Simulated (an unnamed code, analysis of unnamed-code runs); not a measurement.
# YPO4 (I4_1/amd), nudged elastic band: Li_i hop between interstitial places (q = +1), part 2 of 4

Aim: the barrier of one jump in YPO4 (I4_1/amd) at charge +1: Li_i hop between interstitial places. The model is a cell of 48 host atoms with 1 Li put in; Li is the atom that moves.

unnamed code; plane-wave PAW DFT, PBEsol; nudged elastic band between two relaxed defect structures at fixed charge in a uniform background.

So far: The structure; Relaxation of the start point, charge +1.

## 3. Relaxation of the end point, charge +1

Level of this step: plane-wave PAW DFT, PBEsol; relaxation of all atoms of a defect supercell at fixed charge in a uniform background (unnamed code).

The end point is relaxed in the same cell and settings, so that the two energies compare.

qp1.end/input.yaml

```yaml
crystal:
  lattice:
    - [0.0, 6.89167441, 6.00136777]
    - [6.89167441, 0.0, 6.00136777]
    - [6.89167441, 6.89167441, 0.0]
  atoms:
    - { symbol: "Y", position: [0.0, 0.0, 0.0] }
    - { symbol: "Y", position: [0.25, 0.25, 0.25] }
    - { symbol: "Y", position: [0.5, 0.5, 0.5] }
    - { symbol: "Y", position: [0.75, 0.75, 0.75] }
    - { symbol: "Y", position: [0.125, 0.625, 0.875] }
    - { symbol: "Y", position: [0.375, 0.875, 0.125] }
    - { symbol: "Y", position: [0.625, 0.125, 0.375] }
    - { symbol: "Y", position: [0.875, 0.375, 0.625] }
    - { symbol: P, position: [0.125, 0.625, 0.375] }
    - { symbol: P, position: [0.375, 0.875, 0.625] }
    - { symbol: P, position: [0.625, 0.125, 0.875] }
    - { symbol: P, position: [0.875, 0.375, 0.125] }
    - { symbol: P, position: [0.0, 0.0, 0.5] }
    - { symbol: P, position: [0.25, 0.25, 0.75] }
    - { symbol: P, position: [0.5, 0.5, 0.0] }
    - { symbol: P, position: [0.75, 0.75, 0.25] }
    - { symbol: O, position: [0.0816684, 0.25708383, 0.74291617] }
    - { symbol: O, position: [0.3316684, 0.50708383, 0.99291617] }
    - { symbol: O, position: [0.5816684, 0.75708383, 0.24291617] }
    - { symbol: O, position: [0.8316684, 0.00708383, 0.49291617] }
    - { symbol: O, position: [0.2066684, 0.88208383, 0.7933316] }
    - { symbol: O, position: [0.4566684, 0.13208383, 0.0433316] }
    - { symbol: O, position: [0.7066684, 0.38208383, 0.2933316] }
    - { symbol: O, position: [0.9566684, 0.63208383, 0.5433316] }
    - { symbol: O, position: [0.13208383, 0.4566684, 0.36791617] }
    - { symbol: O, position: [0.38208383, 0.7066684, 0.61791617] }
    - { symbol: O, position: [0.63208383, 0.9566684, 0.86791617] }
    - { symbol: O, position: [0.88208383, 0.2066684, 0.11791617] }
    - { symbol: O, position: [0.00708383, 0.8316684, 0.6683316] }
    - { symbol: O, position: [0.25708383, 0.0816684, 0.9183316] }
    - { symbol: O, position: [0.50708383, 0.3316684, 0.1683316] }
    - { symbol: O, position: [0.75708383, 0.5816684, 0.4183316] }
    - { symbol: O, position: [0.1683316, 0.99291617, 0.3316684] }
    - { symbol: O, position: [0.4183316, 0.24291617, 0.5816684] }
    - { symbol: O, position: [0.6683316, 0.49291617, 0.8316684] }
    - { symbol: O, position: [0.9183316, 0.74291617, 0.0816684] }
    - { symbol: O, position: [0.0433316, 0.36791617, 0.13208383] }
    - { symbol: O, position: [0.2933316, 0.61791617, 0.38208383] }
    - { symbol: O, position: [0.5433316, 0.86791617, 0.63208383] }
    - { symbol: O, position: [0.7933316, 0.11791617, 0.88208383] }
    - { symbol: O, position: [0.11791617, 0.7933316, 0.2066684] }
    - { symbol: O, position: [0.36791617, 0.0433316, 0.4566684] }
    - { symbol: O, position: [0.61791617, 0.2933316, 0.7066684] }
    - { symbol: O, position: [0.86791617, 0.5433316, 0.9566684] }
    - { symbol: O, position: [0.24291617, 0.4183316, 0.75708383] }
    - { symbol: O, position: [0.49291617, 0.6683316, 0.00708383] }
    - { symbol: O, position: [0.74291617, 0.9183316, 0.25708383] }
    - { symbol: O, position: [0.99291617, 0.1683316, 0.50708383] }
    - { symbol: Li, position: [0.9108, 0.4642, 0.7858] }
total_charge: 1
basis:
  ecutwfc: 420
  xc_grid: 2
hamiltonian:
  xc: pbesol
kpoints:
  mp_grid: { grid: [1, 1, 1] }
scf:
  occupations: { method: fixed }
  max_iter: 100
output:
  forces: true
relax:
  f_tol: 0.02
  max_steps: 70
  random_displacement: { amplitude: 0.03, seed: 3469 }
```

Launch:

```console
$ dft run input.yaml --threads 4 --pin off --max-ram 7536MiB --backend cpu --events-out ev --progress --plain --runs-dir out
```

Numbers of over 12 decimals in the logs are rounded to 6 here.

The log of the run:

```text
[...]
Crystal: 49 atoms, lattice volume = 570.072 Å³
Basis set: ecut = 420 eV, 11153 PW (Γ), exchange–correlation on 128×128×144 points (8 copies of the dense FFT grid, shifted against one another)
Bands: 210, of which v1, the nominal top of the filled ones, is band 161 counted from 1 (160 counted from 0)
Symmetry: 1 space group operations
k-points: 1
[...]
SCF iter   1: F=—  HF=-54507.736541 eV  |F-HF|=—  |Δ(HF+E_count)|=         —  Δρ=9.84e-3  dr2=4.60e-1  ethr=1.77e-3  ⟨swp⟩=6.0  Hψ=809  notcnv=0  defer=47
[...]
SCF iter   6: F=-54507.614032 eV  HF=-54507.614030 eV  |F-HF|=1.84e-6  |Δ(HF+E_count)|=   2.45e-6  Δρ=2.32e-5  dr2=4.51e-6  ethr=3.11e-9  ⟨swp⟩=5.0  Hψ=730  notcnv=0
SCF 1 converged in 6 iterations: F = -54507.614032 eV  dr2 = 4.51e-6
[...]
--- Relaxed structure (13 steps of the walk, 12 accepted, 0 SCFs on fresh bases) ---
  F+E_penalty+E_count = -54509.82781521 eV   max|allowed force component| = 4.046e-3 eV/Å
  atoms:
    - { symbol: Y, position: [-0.003075, -0.001346, 0.002446] }
    - { symbol: Y, position: [0.247199, 0.250864, 0.250829] }
[...]
- { symbol: Y, position: [0.868371, 0.372576, 0.622242] }
[...]
- { symbol: P, position: [0.874416, 0.376125, 0.124647] }
    [... 1 atom left out ...]
    - { symbol: P, position: [0.259040, 0.238825, 0.750846] }
[...]
- { symbol: O, position: [0.084879, 0.258147, 0.742210] }
[...]
- { symbol: O, position: [0.956591, 0.624953, 0.553077] }
[...]
- { symbol: O, position: [0.884183, 0.208245, 0.115134] }
    [... 6 atoms left out ...]
    - { symbol: O, position: [0.670550, 0.495739, 0.831860] }
    [... 4 atoms left out ...]
    - { symbol: O, position: [0.789368, 0.121317, 0.883666] }
    [... 3 atoms left out ...]
    - { symbol: O, position: [0.872485, 0.541799, 0.949270] }
    [... 4 atoms left out ...]
    - { symbol: Li, position: [1.014319, 0.481585, 0.752082] }
[key lines of the parts left out:]
SCF converged after 7 iterations
Free energy (F): -54509.827815 eV
Fermi energy:    6.775700 eV
```

Wall time 37 s (4 threads of Arm Neoverse V1, shared host); peak memory 0.72 GiB.

Step by step:

```
step  energy less that of the first step (eV)  largest force component (eV/Å)
   1                                   0.0000                          3.6532
   2                                  -1.6325                          1.8351
   3                                  -1.9715                          0.9230
   4                                  -2.1329                          0.1970
   5                                  -2.0757                          0.6506
   6                                  -2.1505                          0.0432
   7                                  -2.1516                          0.0533
   8                                  -2.1535                          0.0706
   9                                  -2.1563                          0.1158
  10                                  -2.1629                          0.2147
  11                                  -2.2034                          0.0861
  12                                  -2.2131                          0.0259
  13                                  -2.2138                          0.0040
```

Relaxation step 5 was tried and not accepted.

The atoms that moved most (Å, from the sites as typed, ahead of the random displacement, the mean shift of all atoms taken out):

```
atom      dx      dy      dz  length
Li49  -0.119   0.482   0.723   0.876
  Y4   0.116  -0.123  -0.014   0.170
 P14  -0.077   0.069  -0.016   0.105
  Y8  -0.042  -0.064  -0.057   0.096
 O24   0.012   0.067  -0.046   0.082
 O30  -0.062   0.031  -0.034   0.077
 O44  -0.068  -0.019   0.015   0.072
  Y5   0.055   0.033   0.027   0.070
```

Neighbours of Li49 at the end:

```
atom  distance (Å)
 O44         1.879
 O24         1.882
 O17         1.898
 O45         1.902
 P14         2.376
 O35         2.764
  Y4         2.770
 O29         2.785
```

This step gave:

| Item | Value |
| --- | --- |
| free energy | -54509.8278 eV |
| largest move from the ideal geometry of this structure, a common shift of the far atoms taken out | 0.8971 Å |

The relaxation gained 2.214 eV and ended with a largest force component of 0.0040 eV/Å. The end lies within 1 meV of the start.

(Part 2 of 4 ends here.)

[Logs are printed without paths, hosts, clocks, repeated set-up lines and the standing remarks that a program may print on its own settings, such as how far it seeks lower states.]

[Hosts, paths, dates, database ids (printed as entryN), source tags and the programs' standing remarks are cut or masked in the printed files.]
